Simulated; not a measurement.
## V_O in ZrO2 (P2_1/c), charge +1

How does the lattice of ZrO2 (P2_1/c) respond to V_O at charge +1, and which states lie at the filling edge? The model is a cell of 192 host atoms with 1 O taken out.

Calculated with an electronic-structure code; plane-wave PAW DFT, PBEsol; relaxation and single points of a defect supercell at fixed charge in a uniform background.

### 1. Starting point

The cell holds 191 atoms: 64 Zr and 127 O. Cell: a = 14.860 Å, b = 13.458 Å, c = 14.622 Å, α = 63.7°, β = 65.4°, γ = 61.9°. It derives from ZrO2 (space group P2_1/c). Nearest the centre at fractional (0.484, 0.437, 0.598): Zr30 at 2.05 Å, Zr96 at 2.06 Å, Zr79 at 2.15 Å, O85 at 2.54 Å, O166 at 2.58 Å, O178 at 2.80 Å, O35 at 2.80 Å, O140 at 2.83 Å. The cell carries charge +1.

Known beforehand: the electronic dielectric constant, principal values (5.00, 5.46, 5.47), and the static one, principal values (16.87, 21.49, 23.56), computed on the host (DFPT, PBEsol).

The cell's shortest repeat is 13.5 Å.

The run is spin-polarised, with the moment locked to 1 μB.

### 2. Relaxation, PBEsol

Each atom starts 0.04 Å or so off its site in a random direction. Forces are taken at the zone centre alone. The cell holds 1 electron fewer than the neutral one, with a uniform background that keeps it neutral on the whole. The electron count is odd, so at least one spin is unpaired; this run locks the moment at 1 μB.

File qp1_M1.relax/input.yaml:

```yaml
crystal:
  lattice:
    - [-0.87669963, 5.21122792, 5.2229316]
    - [4.25120869, 0.0, 5.2158191]
    - [5.12790832, 5.21122792, -0.0071125]
  atoms:
    - { symbol: Zr, position: [0.012203, 0.778323, 0.944525] }
    - { symbol: Zr, position: [0.512203, 0.278323, 0.444525] }
    - { symbol: Zr, position: [0.055475, 0.235051, 0.487797] }
    - { symbol: Zr, position: [0.555475, 0.735051, 0.987797] }
    - { symbol: Zr, position: [0.444525, 0.264949, 0.012203] }
    - { symbol: Zr, position: [0.944525, 0.764949, 0.512203] }
    - { symbol: Zr, position: [0.487797, 0.721677, 0.555475] }
    - { symbol: Zr, position: [0.987797, 0.221677, 0.055475] }
    - { symbol: O, position: [0.467447, 0.3739, 0.696078] }
    - { symbol: O, position: [0.967447, 0.8739, 0.196078] }
    - { symbol: O, position: [0.303922, 0.037425, 0.032553] }
    - { symbol: O, position: [0.803922, 0.537425, 0.532553] }
    - { symbol: O, position: [0.363433, 0.657054, 0.894285] }
    - { symbol: O, position: [0.863433, 0.157054, 0.394285] }
    - { symbol: O, position: [0.394285, 0.085228, 0.363433] }
    - { symbol: O, position: [0.894285, 0.585228, 0.863433] }
    - { symbol: O, position: [0.105715, 0.414772, 0.136567] }
    - { symbol: O, position: [0.605715, 0.914772, 0.636567] }
    - { symbol: O, position: [0.136567, 0.842946, 0.605715] }
    - { symbol: O, position: [0.636567, 0.342946, 0.105715] }
    - { symbol: O, position: [0.196078, 0.462575, 0.467447] }
    - { symbol: O, position: [0.696078, 0.962575, 0.967447] }
    - { symbol: O, position: [0.032553, 0.1261, 0.803922] }
    - { symbol: O, position: [0.532553, 0.6261, 0.303922] }
  supercell: [2, 2, 2]
  defects: [{ vacancy: 33 }]
total_charge: 1
basis:
  ecutwfc: 420
  xc_grid: 2
hamiltonian:
  xc: pbesol
  pseudopotentials: { kind: paw, paw: { folder: soft_1 }, xc_functional: pbe }
kpoints:
  mp_grid: { grid: [1, 1, 1] }
magnetization:
  spin_polarized: true
  initial_magnetization: 1
  spin_locking: { lock_magnetization: hard }
scf:
  occupations: { method: fixed }
  max_iter: 100
output:
  forces: true
  charged_corrections:
    epsilon: [[5.4, 0.0, 0.17], [0.0, 5.46, 0.0], [0.17, 0.0, 5.07]]
    static_epsilon: [[23.33, 0.0, 1.23], [0.0, 21.49, 0.0], [1.23, 0.0, 17.1]]
    defect_position: [0.483723, 0.43695, 0.598039]
relax:
  f_tol: 0.02
  max_steps: 60
  random_displacement: { amplitude: 0.04, seed: 2317 }
checkpoint:
  write: "../qp1_M1.relax.run"
  compress: false
  write_wavefunctions: true
  write_every: 100000
```

The run is started by

```console
$ dft run input.yaml --threads 32 --pin off --max-ram 84787MiB --backend cuda --events-out ev --progress --plain --runs-dir out --max-vram 78GiB
```

Numbers of over 12 decimals in the logs are rounded to 6 here.

What it wrote:

```text
[... repeated set-up lines and file paths are left out, and long positions are rounded to six places ...]
Engine: dft, aarch64-unknown-linux-gnu
Pseudopotentials: kind: paw
Pseudopotential: Zr, paw, valence charge 12, recommended cutoff 420 eV (normal), soft_1/Zr.paw
Pseudopotential: O, paw, valence charge 6, recommended cutoff 420 eV (normal), soft_1/O.paw
Functional definition: PBEsol
  exchange = pbesol_x
  correlation = pbesol_c
[...]
Crystal: 191 atoms, lattice volume = 2232.613 Å³
Basis set: ecut = 420 eV, 43657 PW (Γ), exchange–correlation on 200×180×200 points (8 copies of the dense FFT grid, shifted against one another)
Bands: 956, of which v1, the nominal top of the filled ones, is band 765 counted from 1 (764 counted from 0)
Symmetry: 1 space group operations
k-points: 1
Non-local potential: Zr, projectors of the file, l = 0: 3, l = 1: 2, l = 2: 2, l = 3: 1
Non-local potential: O, projectors of the file, l = 0: 2, l = 1: 2, l = 2: 1
PAW form: soft (Blöchl's): semilocal exchange-correlation on the pseudo side does not see the compensation charge
PAW frozen core: Zr, regenerated for the run's functional, and the local potential with it (the file was generated under x = pbe(κ = 0.804, μ = 0.219515), c = pbe(β = 0.066725))
PAW frozen core: O, regenerated for the run's functional, and the local potential with it (the file was generated under x = pbe(κ = 0.804, μ = 0.219515), c = pbe(β = 0.066725))
PAW one-centre angular grid: Zr, 590 points (default); XC on 64 Gauss nodes
PAW one-centre angular grid: O, 110 points (default); XC on 64 Gauss nodes
Initial density: superposition of atomic densities (chi_scale 0.1, normalization cell, long waves kept (reshape's long-wave potential 0.29 eV rms))
Starting moments: Σ|m| = 1 μB on 191 of 191 sites
Initial wavefunctions: pseudopotential atomic-orbital guess
[...]
Functional: x = pbesol(κ = 0.804, μ = 0.123457), c = pbesol(β = 0.046)
SCF iter   1: F=—  HF=-335824.621923 eV  |Δ(HF+E_count)|=         —  Δρ=2.65e-2 (↑2.63e-2 ↓2.65e-2)  dr2=5.76e1  dr2_m=7.40e-2  M=1.000 μB ∫|m|=1.082 μB  Hψ=5844
preconditioner: auto → Resta (q_TF=auto, 2.561 Å⁻¹)  ε∞=4.1  [insulator: Δε(μ)=0.952 eV  Ē_g=16.764 eV  n_scr=624 (ndim 8)  ℏωp=29.4 eV  f_vac=0.000  ε∞_Penn≈4.1]
spin=Collinear: Resta preconditioning applied to the charge; magnetization (m = ρ↑ − ρ↓) channel mixes plain (no charge-response kernel on spin).
SCF iter   2: F=—  HF=-335820.844588 eV  |Δ(HF+E_count)|=    3.78e0  Δρ=1.95e-2 (↑1.94e-2 ↓1.95e-2)  dr2=3.08e1  dr2_m=4.05e-2  M=1.000 μB ∫|m|=1.071 μB  Hψ=2045
[...]
SCF iter  10: F=-335816.910205 eV  HF=-335816.910204 eV  |Δ(HF+E_count)|=   3.58e-6  Δρ=4.36e-6 (↑4.36e-6 ↓4.35e-6)  dr2=1.46e-6  dr2_m=2.39e-9  M=1.000 μB ∫|m|=1.046 μB  Hψ=4538
SCF 1 converged in 10 iterations: F = -335816.910205 eV  dr2 = 1.46e-6
  greatest PAW one-centre occupation: 0.996 electrons in one spin orbital (limit 2), on the Zr atom at site 120 (counted from 0), in its partial waves of l = 0
relax step   1: F+E_penalty+E_count = -335816.91020485 eV  Δ(F+E_penalty+E_count) = +0.000e0 eV  max|allowed force component| = 2.426e0 eV/Å  Δτ_max = 0.0000 Å  (10 SCF iters, dr2 threshold 1.00e-5 eV, accepted)
[... the SCF cycles and remarks between the steps are left out from here to the last step ...]
relax step   2: F+E_penalty+E_count = -335819.69418203 eV  Δ(F+E_penalty+E_count) = -2.784e0 eV  max|allowed force component| = 1.533e0 eV/Å  Δτ_max = 0.1975 Å  (7 SCF iters, dr2 threshold 1.00e-4 eV, accepted)
relax step   3: F+E_penalty+E_count = -335820.46704621 eV  Δ(F+E_penalty+E_count) = -7.729e-1 eV  max|allowed force component| = 1.146e-1 eV/Å  Δτ_max = 0.0941 Å  (6 SCF iters, dr2 threshold 1.00e-4 eV, accepted)
relax step   4: F+E_penalty+E_count = -335820.47678694 eV  Δ(F+E_penalty+E_count) = -9.741e-3 eV  max|allowed force component| = 3.608e-2 eV/Å  Δτ_max = 0.0494 Å  (7 SCF iters, dr2 threshold 8.21e-7 eV, accepted)
[...]
SCF iter   1: F=—  HF=-335820.476025 eV  |Δ(HF+E_count)|=         —  Δρ=1.22e-4 (↑1.18e-4 ↓1.22e-4)  dr2=8.92e-4  dr2_m=3.67e-6  M=1.000 μB ∫|m|=1.042 μB  Hψ=4257
[...]
SCF iter   2: F=—  HF=-335820.475942 eV  |Δ(HF+E_count)|=   8.36e-5  Δρ=8.58e-5 (↑8.27e-5 ↓8.58e-5)  dr2=4.08e-4  dr2_m=2.00e-6  M=1.000 μB ∫|m|=1.042 μB  Hψ=2041
SCF iter   3: F=—  HF=-335820.475900 eV  |Δ(HF+E_count)|=   4.14e-5  Δρ=2.60e-5 (↑2.56e-5 ↓2.60e-5)  dr2=4.43e-5  dr2_m=6.91e-8  M=1.000 μB ∫|m|=1.042 μB  Hψ=2680
SCF iter   4: F=—  HF=-335820.477342 eV  |Δ(HF+E_count)|=   1.44e-3  Δρ=6.76e-6 (↑6.70e-6 ↓6.76e-6)  dr2=3.39e-6  dr2_m=6.40e-9  M=1.000 μB ∫|m|=1.042 μB  Hψ=2560
SCF iter   5: F=—  HF=-335820.477342 eV  |Δ(HF+E_count)|=   4.75e-7  Δρ=1.87e-6 (↑1.84e-6 ↓1.87e-6)  dr2=2.43e-7  dr2_m=6.29e-10  M=1.000 μB ∫|m|=1.042 μB  Hψ=2754
SCF iter   6: F=-335820.477342 eV  HF=-335820.477342 eV  |Δ(HF+E_count)|=   8.28e-8  Δρ=1.06e-6 (↑1.06e-6 ↓1.06e-6)  dr2=8.03e-8  dr2_m=8.73e-11  M=1.000 μB ∫|m|=1.042 μB  Hψ=4703
SCF 5 converged in 6 iterations: F = -335820.477342 eV  dr2 = 8.03e-8
relax step   5: F+E_penalty+E_count = -335820.47734225 eV  Δ(F+E_penalty+E_count) = -5.553e-4 eV  max|allowed force component| = 1.454e-2 eV/Å  Δτ_max = 0.0169 Å  (6 SCF iters, accepted)
[...]
NSCF: frozen V_eff on 1 k-points
the band table was solved once a step of the walk had ended and its energy, with any forces and stress, was formed, with the checks that follow a solve (8854 applications of the Hamiltonian). They found nothing against the state; [...]
SCF converged after 6 iterations
Stability checked in part: among states of this total moment the steps that led to this state did not find it unstable. No probe was made; neither looks for a lower state of another moment (fixed_total_moment; see scf.lower_state_search)
Magnetization: 1.0000 μB (765.0000 up, 764.0000 down)
Absolute magnetization: 1.0468 μB (∫|ρ↑−ρ↓|, with the PAW one-centre terms)
Spin contamination: 0.0018 ħ² per cell (⟨S²⟩ above its minimum at these occupations)
Per-site moments (μB) at R_I (Å): [(2.530765316835047e-5, 0.848536), (4.356623899154153e-5, 0.844179), (1.2141944462468952e-5, 0.845642), [... 6 left out ...]
Free energy (F): -335820.477342 eV
Harris-Foulkes:  -335820.477342 eV  (|F-HF|=3.70e-8)
Internal energy: -335820.477342 eV  (E = F + TS)
E sigma→0 (E₀):  -335820.477342 eV
Fermi energy:    12.852544 (↑ 12.852544, ↓ 10.397399) eV
--- Per-component energies (eV) ---
  E_band       = -5917.160157
  E_kinetic    = 41710.661467
  E_local      = -79314.568776  (includes V_loc(G=0)·N_el)
  E_nonlocal   = 11384.505414
  E_hartree    = 27590.476209
  E_xc         = -18916.833623
  E_vxc        = -23330.475987  (∫ρ·V_xc dr)
  E_paw        = -206117.533391  (= ΣΔE_a)
  E_vpaw       = -11548.338863  (= ΣTr[D̂ρ^β])
  E_aug_tail   = 0.097188  (compensation charges beyond the density's cutoff)
  E_ewald      = -112172.369537
  E_core_change = 15.087708  (= ΣΔE_core)
  E_smearing   = -0.000000  (= −TS)
  E_closure    = 0.000000  (closes the sum)
  E_deformation_potential = 20.382902  (in the stress; not in F)
  Σ components = -335820.477342   (vs F -335820.477342, Δ=0.00e0)
--- Forces (eV/Å), atoms counted from 1 ---
  atom   1  Zr    -0.00352440     0.00304561     0.00254172
  atom   2  Zr    -0.00252929    -0.00359756     0.00117562
  [... 4 atoms left out ...]
  [... 185 more lines of this table ...]
  max |Σ_I F_I| component: 3.48e-5 eV/Å
--- Charged-cell corrections in eV (Makov–Payne, q = +1.000 e, ε = [[23.330, 0.000, 1.230], [0.000, 21.490, 0.000], [1.230, 0.000, 17.100]]) ---
  F (periodic)     = -335820.477342  (uncorrected; the corrections below are reported, never added to it)
  E_corr1          = +0.077501  (monopole, q²α_M/2ε̄L, of the cell on which ε is isotropic)
  F Makov-Payne    = -335820.399841  (F + E_corr1; no measured alignment; for a localised charge, not one spread in a band: unchecked)
  no potential alignment in this run, which stands beside a crystal: run the host's input off dft write-host-input, and read the two finished runs by dft place-levels (neither reads a slab, a wire or a sheet, whose cell leaves a vacuum)
--- Band table (eV) ---
  k-point 0 ↑: bands = ["-37.0609", "-36.9680", "-36.9666", "-36.9419", "-36.9189", "-36.9084", "-36.9000", "-36.8980", "-36.8925", [... rest cut ...]
  k-point 0 ↓: bands = ["-37.0054", "-36.9642", "-36.9431", "-36.9178", "-36.9073", "-36.8989", "-36.8972", "-36.8941", "-36.8894", [... rest cut ...]
--- Relaxed structure (5 steps of the walk, 5 accepted, 0 SCFs on fresh bases) ---
  F+E_penalty+E_count = -335820.47734225 eV   max|allowed force component| = 1.454e-2 eV/Å
  atoms:
    - { symbol: Zr, position: [0.005275, 0.389418, 0.472944] }
    - { symbol: Zr, position: [0.255687, 0.139561, 0.222748] }
    [... 4 atoms left out ...]
  [... 185 more lines of this table ...]
```

Wall time 11 s (1 × NVIDIA GB200 with 32 threads of Arm Neoverse V2, shared host); peak memory 3.6 GiB.

The steps of the relaxation:

| step | energy less that of the first step (eV) | largest force component (eV/Å) |
| --- | --- | --- |
| 1 | 0.0000 | 2.4264 |
| 2 | -2.7840 | 1.5332 |
| 3 | -3.5568 | 0.1146 |
| 4 | -3.5666 | 0.0361 |
| 5 | -3.5671 | 0.0145 |

The atoms that moved most (Å, from the sites as typed, ahead of the random displacement, the mean shift of all atoms taken out):

| atom | dx | dy | dz | length |
| --- | --- | --- | --- | --- |
| O85 | -0.172 | 0.001 | -0.052 | 0.180 |
| O35 | -0.049 | -0.092 | 0.110 | 0.151 |
| O22 | 0.040 | 0.105 | -0.030 | 0.116 |
| O140 | -0.020 | -0.082 | 0.071 | 0.110 |
| Zr96 | -0.097 | -0.043 | -0.013 | 0.106 |
| Zr30 | 0.059 | 0.078 | -0.037 | 0.105 |
| Zr79 | 0.013 | -0.050 | 0.067 | 0.085 |
| O166 | 0.012 | 0.030 | -0.066 | 0.073 |

The largest force component ends at 0.0145 eV/Å, within the tolerance of 0.02 eV/Å. The energy fell by 3.57 eV, counted from the randomly displaced start.

Neighbours of the ideal centre at the end:

```csv
atom,distance (Å)
Zr30,2.156
Zr96,2.163
Zr79,2.233
O85,2.368
O166,2.511
O35,2.658
O140,2.734
O22,2.736
O178,2.746
```

### 3. Single point on the relaxed structure

File qp1_M1.gamma/input.yaml:

```yaml
crystal:
  checkpoint: "../qp1_M1.relax.run"
  host: checkpoint
total_charge: 1
basis:
  ecutwfc: 420
  xc_grid: 2
hamiltonian:
  xc: pbesol
  pseudopotentials: { kind: paw, paw: { folder: soft_1 }, xc_functional: pbe }
kpoints:
  mp_grid: { grid: [1, 1, 1] }
magnetization:
  spin_polarized: true
  initial_magnetization: 1
  spin_locking: { lock_magnetization: hard }
scf:
  occupations: { method: fixed }
  max_iter: 100
output:
  forces: true
  charged_corrections:
    epsilon: [[5.4, 0.0, 0.17], [0.0, 5.46, 0.0], [0.17, 0.0, 5.07]]
    static_epsilon: [[23.33, 0.0, 1.23], [0.0, 21.49, 0.0], [1.23, 0.0, 17.1]]
    defect_position: [0.483723, 0.43695, 0.598039]
  eigenvalues: true
checkpoint:
  read: "../qp1_M1.relax.run"
  write: "../qp1_M1.gamma.run"
  compress: false
  write_wavefunctions: false
  write_every: 100000
```

What it wrote:

```text
[...]
crystal.checkpoint: the structure is that of <dir>, a `relax` run, at its step 5: its result, under pbesol at a charge of 1 e; 191 atoms read, 0 with a starting moment; crystal.structure_sha256 for this input is
[...]
device memory: the entry about to start is reckoned to put 12.5 GiB on a device that reports 171.3 GiB free (of which the cap on the GPU budget leaves the run 78.0 GiB)
GPU FFT provider: cuFFT
GPU libraries: cuBLAS 13.8.1, cuFFT 12.4.0, cuSOLVER 12.3.2
GPU matrix products: emulated (plane waves: as basis.precision tells), large ones in fixed point in workspaces of 1.00 GiB
Crystal: 191 atoms, lattice volume = 2232.613 Å³
Basis set: ecut = 420 eV, 43657 PW (Γ), exchange–correlation on 200×180×200 points (8 copies of the dense FFT grid, shifted against one another)
Bands: 956, of which v1, the nominal top of the filled ones, is band 765 counted from 1 (764 counted from 0)
Symmetry: 1 space group operations
[...]
k-points: 1
[...]
Stability of the state it starts from, as read at its close in the collinear treatment: not read negative (Ritz values of 1 − χ₀K, real part plus size of imaginary part, from 1.1 to 1.6, by its mixing steps under no symmetry); [...]
Starting moments: Σ|m| = 1 μB on 191 of 191 sites; this step starts from the density that it was given
[...]
GPU buffer pool allocated for 900000 grid points (all kernels)
GPU transforms: local potential and band sums: pruned to the plane-wave sphere, on 100×90×100
[...]
SCF iter   1: F=—  HF=-335820.477342 eV  |Δ(HF+E_count)|=         —  Δρ=1.06e-6 (↑1.06e-6 ↓1.06e-6)  dr2=8.05e-8  dr2_m=8.69e-11  M=1.000 μB ∫|m|=1.042 μB  Hψ=4652
[...]
SCF iter   2: F=-335820.477342 eV  HF=-335820.477342 eV  |Δ(HF+E_count)|=   5.36e-9  Δρ=4.84e-7 (↑4.77e-7 ↓4.84e-7)  dr2=1.71e-8  dr2_m=5.09e-11  M=1.000 μB ∫|m|=1.042 μB  Hψ=3410
SCF 1 converged in 2 iterations: F = -335820.477342 eV  dr2 = 1.71e-8
[...]
SCF converged after 2 iterations
[...]
Magnetization: 1.0000 μB (765.0000 up, 764.0000 down)
Absolute magnetization: 1.0468 μB (∫|ρ↑−ρ↓|, with the PAW one-centre terms)
[...]
Per-site moments (μB) at R_I (Å): [(2.53107588180949e-5, 0.848536), (4.356753198808318e-5, 0.844179), (1.214276218872862e-5, 0.845642), [... 6 left out ...]
Free energy (F): -335820.477342 eV
[...]
Internal energy: -335820.477342 eV  (E = F + TS)
E sigma→0 (E₀):  -335820.477342 eV
Fermi energy:    12.852549 (↑ 12.852549, ↓ 10.397395) eV
[...]
--- Forces (eV/Å), atoms counted from 1 ---
  atom   1  Zr    -0.00352033     0.00305266     0.00254057
  atom   2  Zr    -0.00252740    -0.00359563     0.00117729
  [... 4 atoms left out ...]
  [... 185 more lines of this table ...]
  max |Σ_I F_I| component: 4.56e-5 eV/Å
[...]
F Makov-Payne    = n/a  (the rows are of the electrons' constant alone; dft place-levels tells what screens the charge)
[...]
--- Band table (eV) ---
[...]
```

Elapsed: 2.7 s, on 1 × NVIDIA GB200 with 32 threads; peak memory 2.4 GiB.

The largest moments in the atoms' spheres: Zr96 0.07, Zr79 0.06, Zr30 0.04, O85 0.01, O35 0.01, O39 0.01 μB.

[end of part 1 of 2]

[Logs are printed without paths, hosts, clocks, repeated set-up lines and the standing remarks that a program may print on its own settings, such as how far it seeks lower states.]

[Hosts, paths, dates, database ids (printed as entryN), source tags and the programs' standing remarks are cut or masked in the printed files.]

[A defect's name tells the site on which it was built; relaxed atoms can leave that site.]

[For some hosts the program warned that the k-mesh of the response run may be too coarse for force constants and the static dielectric constant; such warnings are not shown here.]
